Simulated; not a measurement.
# Collinear magnetic orders of CoS

Does CoS prefer parallel or opposed moments?

Main program and level: unnamed code; LDA; plane-wave spin-polarised DFT, collinear, default PAW files, self-consistent single point.

In doubt: warnings of the run leave room for a lower electronic state (step 3), so energies may not be the lowest and differences between runs may mislead.

### Step 1. The structure

The structure is tetragonal, space group P4/nmm (No. 129). The conventional cell has a = 3.623 Å, b = 3.623 Å, c = 5.013 Å, α = 90.00°, β = 90.00°, γ = 90.00°. Nearest to Co lie 4 S at 2.16 Å. Nearest to S lie 4 Co at 2.16 Å. Farther neighbours and most contacts between anions are not listed.

Coordinates:

```cif
data_structure
_symmetry_space_group_name_H-M 'P 1'
_symmetry_Int_Tables_number 1
_cell_length_a 3.6234
_cell_length_b 3.6234
_cell_length_c 5.0129
_cell_angle_alpha 90.000
_cell_angle_beta 90.000
_cell_angle_gamma 90.000
_cell_volume 65.81
loop_
_atom_site_label
_atom_site_type_symbol
_atom_site_fract_x
_atom_site_fract_y
_atom_site_fract_z
_atom_site_occupancy
Co1 Co 0.00000 0.00000 0.00000 1
Co2 Co 0.50000 0.50000 0.00000 1
S3 S 0.50000 0.00000 0.76509 1
S4 S 0.00000 0.50000 0.23491 1
```

### Step 2. Start 1: ferro ++

The first start has every moment pointing the same way.

input.yaml

```yaml
crystal:
  lattice:
    - [3.62337525, 0.0, 0.0]
    - [0.0, 3.62337525, 0.0]
    - [0.0, 0.0, 5.01288594]
  atoms:
    - { symbol: Co, position: [0.0, 0.0, 0.0], spin: 3.0 }
    - { symbol: Co, position: [0.5, 0.5, 0.0], spin: 3.0 }
    - { symbol: S, position: [0.5, 0.0, 0.7650949] }
    - { symbol: S, position: [0.0, 0.5, 0.2349051] }
magnetization:
  spin_polarized: true
kpoints:
  mp_grid: { grid: [6, 6, 6] }
hamiltonian:
  xc: lda
scf:
  occupations: { method: fermi_dirac, width: 0.1 }
  lower_state_search: "off"
checkpoint:
  write: ground.run
  compress: false
  write_wavefunctions: false
  write_every: 100000
```

Command:

```sh
dft run input.yaml --threads 2 --pin off --max-ram 5120MiB --backend cpu --events-out ev --progress --plain --runs-dir out
```

Numbers of over 12 decimals in the logs are rounded to 6 here.

Output:

```text
Engine: dft, aarch64-unknown-linux-gnu
Pseudopotentials: kind: paw
Pseudopotential: Co, paw, valence charge 17, recommended cutoff 420 eV (normal), Co.paw
Pseudopotential: S, paw, valence charge 6, recommended cutoff 420 eV (normal), S.paw
Functional definition: SPW92
  exchange = slater_x
  correlation = pw_c
Crystal: 4 atoms, lattice volume = 65.813 Å³
Basis set: ecut = 420 eV, 1273 PW (Γ)
Bands: 32, of which v1, the nominal top of the filled ones, is band 23 counted from 1 (22 counted from 0)
Symmetry: 16 space group operations
Space group: P4/nmm (ITA 129), of the structure as read, at distance tolerance 4.0e-5 Å
Magnetic group: BNS 129.411 (UNI 1071), of the structure as read, at distance tolerance 4.0e-5 Å
k-points: 40 of 216
Non-local potential: Co, projectors of the file, l = 0: 3, l = 1: 2, l = 2: 3, l = 3: 1
Non-local potential: S, projectors of the file, l = 0: 2, l = 1: 2, l = 2: 2
PAW form: soft (Blöchl's): semilocal exchange-correlation on the pseudo side does not see the compensation charge
PAW frozen core: Co, regenerated for the run's functional, and the local potential with it (the file was generated under x = pbe(κ = 0.804, μ = 0.219515), c = pbe(β = 0.066725))
PAW frozen core: S, regenerated for the run's functional, and the local potential with it (the file was generated under x = pbe(κ = 0.804, μ = 0.219515), c = pbe(β = 0.066725))
PAW one-centre angular grid: Co, 590 points (default); XC on 64 Gauss nodes
PAW one-centre angular grid: S, 110 points (default); XC on 64 Gauss nodes
Initial density: superposition of atomic densities (chi_scale 0.1, normalization cell)
Starting moments: Σ|m| = 6 μB on 2 of 4 sites
Initial wavefunctions: pseudopotential atomic-orbital guess
Functional: x = slater, c = lda
SCF iter   1: F=—  HF=-11866.357724 eV  |F-HF|=—  |Δ(HF+E_count)|=         —  Δρ=1.72e-1 (↑9.34e-2 ↓1.72e-1)  dr2=8.14e0  dr2_m=1.03e1  M=2.313 μB ∫|m|=2.464 μB  β_m=0.30  ethr=3.10e-3  ⟨swp⟩=6.6  Hψ=11619  notcnv=0
preconditioner: auto → Kerker (q_TF=auto, 2.570 Å⁻¹)  [metal: Δε(μ)=0.067 eV  Ē_g=10.373 eV  σ=0.100 eV  W_gap=0.17  n_scr=20 (ndim 8)  ℏωp=25.1 eV  f_vac=0.015  D(μ)=2.38/eV (n_scr^D=20)]
spin=Collinear: Kerker preconditioning applied to the charge; magnetization (m = ρ↑ − ρ↓) channel mixes plain (no charge-response kernel on spin).
SCF iter   2: F=—  HF=-11865.662212 eV  |F-HF|=—  |Δ(HF+E_count)|=   6.96e-1  Δρ=1.27e-1 (↑1.27e-1 ↓1.01e-1)  dr2=1.56e0  dr2_m=7.64e0  M=2.822 μB ∫|m|=2.967 μB  β_m=0.30  ethr=3.10e-3  ⟨swp⟩=2.7  Hψ=4720  notcnv=0  defer=145
Mixer restart at iter 2: flushing history
spin-set hold released at iteration 2 (the charge has settled, or the pull on large starting moments outlasts its swing): the magnetisation degrees of freedom join the quasi-Newton model from the next iteration; the mixer history was flushed
SCF iter   3: F=—  HF=-11865.976638 eV  |F-HF|=—  |Δ(HF+E_count)|=   3.14e-1  Δρ=1.05e-1 (↑9.68e-2 ↓1.05e-1)  dr2=1.56e0  dr2_m=6.07e0  M=2.290 μB ∫|m|=2.470 μB  β_m=0.65  ethr=3.10e-3  ⟨swp⟩=2.0  Hψ=3224  notcnv=0  defer=144
SCF iter   4: F=—  HF=-11867.474765 eV  |F-HF|=—  |Δ(HF+E_count)|=    1.50e0  Δρ=1.02e-1 (↑1.02e-1 ↓2.87e-2)  dr2=6.37e0  dr2_m=8.95e-1  M=1.361 μB ∫|m|=1.513 μB  β_m=0.65  ethr=3.10e-3  ⟨swp⟩=3.6  Hψ=5261  notcnv=0  defer=142
SCF iter   5: F=—  HF=-11866.692975 eV  |F-HF|=—  |Δ(HF+E_count)|=   7.82e-1  Δρ=2.33e-2 (↑1.27e-2 ↓2.33e-2)  dr2=6.38e-1  dr2_m=6.07e-2  M=0.073 μB ∫|m|=0.189 μB  β_m=0.82  ethr=3.10e-3  ⟨swp⟩=2.5  Hψ=5183  notcnv=0  defer=143
SCF iter   6: F=—  HF=-11866.670211 eV  |F-HF|=—  |Δ(HF+E_count)|=   2.28e-2  Δρ=9.87e-3 (↑5.36e-3 ↓9.87e-3)  dr2=9.60e-2  dr2_m=9.17e-3  M=0.254 μB ∫|m|=0.271 μB  β_m=0.84  ethr=1.39e-3  ⟨swp⟩=1.8  Hψ=3074  notcnv=0  defer=142
SCF iter   7: F=—  HF=-11866.666873 eV  |F-HF|=—  |Δ(HF+E_count)|=   3.34e-3  Δρ=5.01e-3 (↑5.01e-3 ↓2.10e-3)  dr2=3.03e-2  dr2_m=1.63e-3  M=0.346 μB ∫|m|=0.353 μB  β_m=0.89  ethr=2.09e-4  ⟨swp⟩=2.0  Hψ=3713  notcnv=0  defer=144
SCF iter   8: F=—  HF=-11866.666168 eV  |F-HF|=—  |Δ(HF+E_count)|=   7.05e-4  Δρ=3.68e-3 (↑3.68e-3 ↓1.08e-3)  dr2=1.27e-2  dr2_m=1.57e-3  M=0.413 μB ∫|m|=0.421 μB  β_m=0.90  ethr=6.59e-5  ⟨swp⟩=1.0  Hψ=2613  notcnv=0  defer=144
SCF iter   9: F=—  HF=-11866.665801 eV  |F-HF|=—  |Δ(HF+E_count)|=   3.67e-4  Δρ=1.91e-3 (↑1.41e-3 ↓1.91e-3)  dr2=9.44e-4  dr2_m=1.59e-3  M=0.498 μB ∫|m|=0.507 μB  β_m=0.95  ethr=2.77e-5  ⟨swp⟩=1.5  Hψ=2659  notcnv=0  defer=144
SCF iter  10: F=—  HF=-11866.667753 eV  |F-HF|=—  |Δ(HF+E_count)|=   1.95e-3  Δρ=2.45e-3 (↑2.45e-3 ↓6.23e-4)  dr2=5.24e-3  dr2_m=6.29e-4  M=0.646 μB ∫|m|=0.659 μB  β_m=0.95  ethr=2.05e-6  ⟨swp⟩=2.3  Hψ=4089  notcnv=0  defer=144
SCF iter  11: F=—  HF=-11866.667827 eV  |F-HF|=—  |Δ(HF+E_count)|=   7.42e-5  Δρ=4.67e-4 (↑4.43e-4 ↓4.67e-4)  dr2=4.89e-4  dr2_m=7.66e-7  M=0.753 μB ∫|m|=0.770 μB  β_m=0.97  ethr=2.05e-6  ⟨swp⟩=2.0  Hψ=3459  notcnv=0  defer=144
SCF iter  12: F=—  HF=-11866.667783 eV  |F-HF|=—  |Δ(HF+E_count)|=   4.43e-5  Δρ=5.85e-5 (↑5.85e-5 ↓4.78e-5)  dr2=6.67e-7  dr2_m=1.46e-6  M=0.758 μB ∫|m|=0.776 μB  β_m=0.99  ethr=1.06e-6  ⟨swp⟩=1.2  Hψ=2701  notcnv=0  defer=144
SCF iter  13: F=—  HF=-11866.667798 eV  |F-HF|=—  |Δ(HF+E_count)|=   1.56e-5  Δρ=2.53e-5 (↑2.53e-5 ↓1.74e-5)  dr2=1.36e-7  dr2_m=2.57e-7  M=0.753 μB ∫|m|=0.770 μB  β_m=0.95  ethr=1.45e-9  ⟨swp⟩=2.3  Hψ=4405  notcnv=0  defer=144
SCF iter  14: F=-11866.667798 eV  HF=-11866.667798 eV  |F-HF|=7.60e-10  |Δ(HF+E_count)|=   1.30e-7  Δρ=2.76e-6 (↑1.98e-6 ↓2.76e-6)  dr2=1.77e-8  dr2_m=6.68e-10  M=0.755 μB ∫|m|=0.772 μB  ethr=2.17e-10  ⟨swp⟩=3.0  Hψ=5294  notcnv=0
SCF 1 converged in 14 iterations: F = -11866.667798 eV  dr2 = 1.77e-8
  greatest PAW one-centre occupation: 1.002 electrons in one spin orbital (limit 2), on the Co atom at site 1 (counted from 0), in its partial waves of l = 1
SCF converged after 14 iterations
Magnetization: 0.7546 μB (23.3773 up, 22.6227 down)
Absolute magnetization: 0.7722 μB (∫|ρ↑−ρ↓|, with the PAW one-centre terms)
Spin contamination: 0.0100 ħ² per cell (⟨S²⟩ above its minimum at these occupations)
Per-site moments (μB) at R_I (Å): [(0.340332, 0.891310), (0.340332, 0.891310), (0.017906, 0.891310), (0.017906, 0.891310)]
Free energy (F): -11866.667798 eV
Harris-Foulkes:  -11866.667798 eV  (|F-HF|=7.60e-10)
Internal energy: -11866.543120 eV  (E = F + TS)
E sigma→0 (E₀):  -11866.605459 eV
Entropy (-TS):   -0.124679 eV (-31.170 meV/atom)
Fermi energy:    9.683734 eV
--- Per-component energies (eV) ---
  E_band       = -777.991469
  E_kinetic    = 1127.725568
  E_local      = -9827.362284  (includes V_loc(G=0)·N_el)
  E_nonlocal   = 985.251387
  E_hartree    = 4259.666089
  E_xc         = -508.159295
  E_vxc        = -585.341119  (∫ρ·V_xc dr)
  E_paw        = -4047.154485  (= ΣΔE_a)
  E_vpaw       = -997.590845  (= ΣTr[D̂ρ^β])
  E_aug_tail   = 0.000100  (compensation charges beyond the density's cutoff)
  E_ewald      = -3857.653094
  E_core_change = 1.142896  (= ΣΔE_core)
  E_smearing   = -0.124679  (= −TS)
  E_closure    = -0.000000  (closes the sum)
  Σ components = -11866.667798   (vs F -11866.667798, Δ=0.00e0)
```

Wall time 5.2 s (2 threads of Arm Neoverse V2, shared host); peak memory 0.38 GiB; 9.9 s of CPU time.

The column dr2 measures how far the density is from self-consistency, as an energy; F and HF (Harris–Foulkes) agree once it is small.

Site moment by atom:

```csv
atom,site moment (μB)
Co1,0.340
Co2,0.340
S3,0.018
S4,0.018
```

The run ends ferromagnetic, with moments up to 0.340 μB.

### Step 3. Order 2, typed as antiferro +−

Opposed moments come next; the k mesh has the same density, so that energies compare.

Edit input.yaml of step 2 so:

```diff
@@ -7,3 +7,3 @@
     - { symbol: Co, position: [0.0, 0.0, 0.0], spin: 3.0 }
-    - { symbol: Co, position: [0.5, 0.5, 0.0], spin: 3.0 }
+    - { symbol: Co, position: [0.5, 0.5, 0.0], spin: -3.0 }
     - { symbol: S, position: [0.5, 0.0, 0.7650949] }
```

Output:

```text
[...]
Crystal: 4 atoms, lattice volume = 65.813 Å³
Basis set: ecut = 420 eV, 1273 PW (Γ)
Bands: 32, of which v1, the nominal top of the filled ones, is band 23 counted from 1 (22 counted from 0)
Symmetry: 8 space group operations
[...]
k-points: 40 of 216 (time reversal used)
[...]
Starting moments: Σ|m| = 6 μB on 2 of 4 sites
Starting magnetic order: antiferromagnet; an inversion exchanges its spin sublattices: spin-degenerate at every k-point
[...]
SCF iter   1: F=—  HF=-11866.351419 eV  |F-HF|=—  |Δ(HF+E_count)|=         —  Δρ=1.32e-1 (↑1.32e-1 ↓1.32e-1)  dr2=7.53e0  dr2_m=9.40e0  M=0.000 μB ∫|m|=2.633 μB  β_m=0.30  ethr=3.10e-3  ⟨swp⟩=5.5  Hψ=11160  notcnv=0  defer=95
[...]
SCF iter  22: F=-11866.662165 eV  HF=-11866.662165 eV  |F-HF|=1.75e-10  |Δ(HF+E_count)|=  9.09e-11  Δρ=4.49e-7 (↑1.88e-7 ↓4.49e-7)  dr2=1.82e-10  dr2_m=1.34e-11  M=0.000 μB ∫|m|=0.000 μB  ethr=2.15e-12  ⟨swp⟩=1.0  Hψ=5460  notcnv=0
WARN: the starting moments were not kept: the SCF closed with an absolute magnetisation of 1.5e-5 μB, where they sum to 6 μB in size (2 sites). That is at most 0.1 of that sum. Measured as dr2_m measures the in/out step, that magnetisation stands 3.0e-10 eV from none, at or under the dr2_threshold of 1.0e-7 eV: it is no larger than a step whose dr2_m would equal this threshold. The system may hold no moment; this SCF [...]
The SCF converged. Along the directions that its mixing steps explored, a Ritz value of the dielectric operator 1 − χ₀K read negative at each of the last 4 readings (its real part and the size of its imaginary part sum to between -0.15 and -0.15).
SCF 1 converged in 22 iterations: F = -11866.662165 eV  dr2 = 1.82e-10
[...]
No search for a lower state was made along the close's negative reading: the deck asks for none (scf.lower_state_search: off) (following: asked_to_warn; scf.lower_state_search in the input reference).
SCF converged after 22 iterations
Magnetization: 0.0000 μB (23.0000 up, 23.0000 down)
Absolute magnetization: 0.0000 μB (∫|ρ↑−ρ↓|, with the PAW one-centre terms)
[...]
Per-site moments (μB) at R_I (Å): [(3.8928154708241925e-6, 0.891310), (9.411154512439512e-6, 0.891310), (4.074801060772207e-7, 0.891310), (4.0748010625246506e-7, 0.891310)]
Free energy (F): -11866.662165 eV
[...]
Internal energy: -11866.500559 eV  (E = F + TS)
E sigma→0 (E₀):  -11866.581362 eV
Entropy (-TS):   -0.161606 eV (-40.401 meV/atom)
Fermi energy:    9.702179 eV
[...]
```

Run time: 15 s. Hardware: 2 threads; peak memory 0.37 GiB.

The site moment vanishes on all atoms.

The run ends non-magnetic by the rule used here (no moment over 0.15 μB; the largest is 0.000), 1.41 meV an atom above the first run in free energy.

### Step 4. Run 3 (antiferro q=(0,0,1/2) +−−+)

Wavevectors q are in fractions of the reciprocal vectors of the first cell as typed.

This order needs a doubled cell of 8 atoms.

input.yaml, the sections that differ from step 3:

```yaml
crystal:
  lattice:
    - [3.62337525, 0.0, 0.0]
    - [0.0, 3.62337525, 0.0]
    - [0.0, 0.0, 10.02577188]
  atoms:
    - { symbol: Co, position: [0.0, 0.0, 0.0], spin: 3.0 }
    - { symbol: Co, position: [0.0, 0.0, 0.5], spin: -3.0 }
    - { symbol: Co, position: [0.5, 0.5, 0.0], spin: -3.0 }
    - { symbol: Co, position: [0.5, 0.5, 0.5], spin: 3.0 }
    - { symbol: S, position: [0.5, 0.0, 0.38254745] }
    - { symbol: S, position: [0.5, 0.0, 0.88254745] }
    - { symbol: S, position: [0.0, 0.5, 0.11745255] }
    - { symbol: S, position: [0.0, 0.5, 0.61745255] }
kpoints:
  mp_grid: { grid: [6, 6, 3] }
# magnetization, hamiltonian, scf, checkpoint: as in step 3
```

Output:

```text
[...]
Crystal: 8 atoms, lattice volume = 131.627 Å³
Basis set: ecut = 420 eV, 2561 PW (Γ)
Bands: 63, of which v1, the nominal top of the filled ones, is band 46 counted from 1 (45 counted from 0)
Symmetry: 16 space group operations
[...]
k-points: 20 of 108
[...]
Starting moments: Σ|m| = 12 μB on 4 of 8 sites
[...]
Free energy (F): -23733.324330 eV
[...]
Internal energy: -23733.001119 eV  (E = F + TS)
E sigma→0 (E₀):  -23733.162725 eV
Entropy (-TS):   -0.323211 eV (-40.401 meV/atom)
Fermi energy:    9.702167 eV
[...]
[key lines of the parts left out:]
SCF converged after 15 iterations
Magnetization: 0.0000 μB (46.0000 up, 46.0000 down)
```

The job ended after 7 s (2 threads; peak memory 0.52 GiB; 14 s of CPU time).

The site moment vanishes on all atoms.

The run ends non-magnetic by the rule used here (no moment over 0.15 μB; the largest is 0.000), 1.41 meV an atom above the first run in free energy.

### Step 5. Run 4 (antiferro q=(0,1/2,1/2) +−+−)

The density is converged from the given moments; the state reached depends on that start.

This order needs a doubled cell of 8 atoms.

This run holds the same structure in another cell (b 3.623 → 7.247 Å, c 10.026 → 6.185 Å, α 90.0 → 54.1°).

input.yaml, the sections that differ from step 4:

```yaml
crystal:
  lattice:
    - [3.62337525, 0.0, 0.0]
    - [0.0, 7.2467505, 0.0]
    - [0.0, 3.62337525, 5.01288594]
  atoms:
    - { symbol: Co, position: [0.0, 0.0, 0.0], spin: 3.0 }
    - { symbol: Co, position: [0.0, 0.5, 0.0], spin: -3.0 }
    - { symbol: Co, position: [0.5, 0.25, 0.0], spin: 3.0 }
    - { symbol: Co, position: [0.5, 0.75, 0.0], spin: -3.0 }
    - { symbol: S, position: [0.5, 0.61745255, 0.7650949] }
    - { symbol: S, position: [0.5, 0.11745255, 0.7650949] }
    - { symbol: S, position: [0.0, 0.13254745, 0.2349051] }
    - { symbol: S, position: [0.0, 0.63254745, 0.2349051] }
kpoints:
  mp_grid: { grid: [6, 3, 6] }
# magnetization, hamiltonian, scf, checkpoint: as in step 4
```

Output:

```text
[...]
Crystal: 8 atoms, lattice volume = 131.627 Å³
Basis set: ecut = 420 eV, 2549 PW (Γ)
Bands: 63, of which v1, the nominal top of the filled ones, is band 46 counted from 1 (45 counted from 0)
Symmetry: 4 space group operations
[...]
k-points: 40 of 108
[...]
Starting moments: Σ|m| = 12 μB on 4 of 8 sites
[...]
Free energy (F): -23733.324331 eV
[...]
Internal energy: -23733.001119 eV  (E = F + TS)
E sigma→0 (E₀):  -23733.162725 eV
Entropy (-TS):   -0.323212 eV (-40.401 meV/atom)
Fermi energy:    9.702176 eV
[...]
[key lines of the parts left out:]
SCF converged after 16 iterations
Magnetization: 0.0000 μB (46.0000 up, 46.0000 down)
```

Run time: 13 s. Hardware: 2 threads; peak memory 0.66 GiB.

The run ends non-magnetic by the rule used here (no moment over 0.15 μB; the largest is 0.000), 1.41 meV an atom above the first run in free energy.

### Step 6. Start 5: antiferro q=(0,0,1/2) +−+−

A self-consistent run from these starting moments shows which magnetic state they lead to.

This order needs a doubled cell of 8 atoms.

input.yaml, the sections that differ from step 5:

```yaml
crystal:
  lattice:
    - [3.62337525, 0.0, 0.0]
    - [0.0, 3.62337525, 0.0]
    - [0.0, 0.0, 10.02577188]
  atoms:
    - { symbol: Co, position: [0.0, 0.0, 0.0], spin: 3.0 }
    - { symbol: Co, position: [0.0, 0.0, 0.5], spin: -3.0 }
    - { symbol: Co, position: [0.5, 0.5, 0.0], spin: 3.0 }
    - { symbol: Co, position: [0.5, 0.5, 0.5], spin: -3.0 }
    - { symbol: S, position: [0.5, 0.0, 0.38254745] }
    - { symbol: S, position: [0.5, 0.0, 0.88254745] }
    - { symbol: S, position: [0.0, 0.5, 0.11745255] }
    - { symbol: S, position: [0.0, 0.5, 0.61745255] }
kpoints:
  mp_grid: { grid: [6, 6, 3] }
# magnetization, hamiltonian, scf, checkpoint: as in step 5
```

Output:

```text
[...]
Crystal: 8 atoms, lattice volume = 131.627 Å³
Basis set: ecut = 420 eV, 2561 PW (Γ)
Bands: 63, of which v1, the nominal top of the filled ones, is band 46 counted from 1 (45 counted from 0)
Symmetry: 16 space group operations
[...]
k-points: 20 of 108
[...]
Starting moments: Σ|m| = 12 μB on 4 of 8 sites
[...]
Per-site moments (μB) at R_I (Å): [(0.316008, 0.891310), (-0.316008, 0.891310), (0.316008, 0.891310), (-0.316008, 0.891310), (-0.015991, 0.891310), (0.015991, 0.891310), (0.015991, 0.891310), (-0.015991, 0.891310)]
Free energy (F): -23733.333669 eV
[...]
Internal energy: -23733.076809 eV  (E = F + TS)
E sigma→0 (E₀):  -23733.205239 eV
Entropy (-TS):   -0.256860 eV (-32.108 meV/atom)
Fermi energy:    9.687976 eV
[...]
[key lines of the parts left out:]
SCF converged after 17 iterations
Magnetization: 0.0000 μB (46.0000 up, 46.0000 down)
```

Elapsed: 7.5 s, on 2 threads; peak memory 0.52 GiB; 15 s of CPU time.

The run ends antiferromagnetic, with moments up to 0.316 μB, 0.241 meV an atom above the first run in free energy.

### Step 7. Ranking

Lowest of the starts tried; no proof of the ground state; «order kept» is no where a typed moment turned over or fell under 0.15 μB. Ranking, by row:

```csv
typed order,final state,order kept,energy over the lowest (meV an atom),energy (meV a magnetic atom),largest moment (μB),net moment (μB a cell),atoms
ferro ++,ferromagnetic,yes,0,0,0.34,0.755,4
"antiferro q=(0,0,1/2) +-+-",antiferromagnetic,yes,0.241,0.482,0.316,0,8
"antiferro q=(0,1/2,1/2) +-+-",non-magnetic,no,1.408,2.816,0,0,8
antiferro +-,non-magnetic,no,1.408,2.817,0,0,4
"antiferro q=(0,0,1/2) +--+",non-magnetic,no,1.408,2.817,0,0,8
```

### Step 8. Outcome

```json
{"lowest state found": "ferromagnetic (typed ferro ++)", "largest site moment in that state": "0.340 μB", "net moment a cell in that state": "0.75 μB", "next state": "antiferromagnetic, 0.482 meV a magnetic atom higher"}
```

What this shows: Of the runs that finished, the ferromagnetic state from the start «ferro ++» lies lowest, with moments up to 0.340 μB, 0.48 meV a magnetic atom below the next, an antiferromagnetic state. The two lowest states lie so close that the mesh, the functional or spin–orbit coupling could swap them. 3 of 5 starts lost or turned typed moments, so their energies belong to the state reached, not the one typed. These are free energies at a smearing of 0.1 eV; extrapolated to zero width the step to the next state is 1.42 meV a magnetic atom.

Caveats: Only free energies at a smearing of 0.1 eV are compared; with states at the Fermi level the differences shift at zero width. Only 3 distinct collinear end states were compared; further patterns, canted and longer-period orders are not in the ranking. The cell is a computed entry of a database, at its computed volume; whether it is the phase that this substance takes at low temperature was not checked, so the results belong to this structure alone. The program's own search for lower states was off in the run that this rests on. This state has no gap, for one spin at least. Whether the real crystal is a metal was not checked: correlation or a distortion that this level or cell lacks can open a gap in such compounds.

[Logs and program files are shortened in this print: banners, set-up blocks, solver, clock and traceback lines can be left out without a mark of their own.]

[Logs are printed without paths, hosts, clocks, repeated set-up lines and the standing remarks that a program may print on its own settings, such as how far it seeks lower states.]

[Hosts, paths, dates, database ids (printed as entryN), source tags and the programs' standing remarks are cut or masked in the printed files.]

[Where a cell is said to come from a database of computed structures, the database is the Materials Project.]
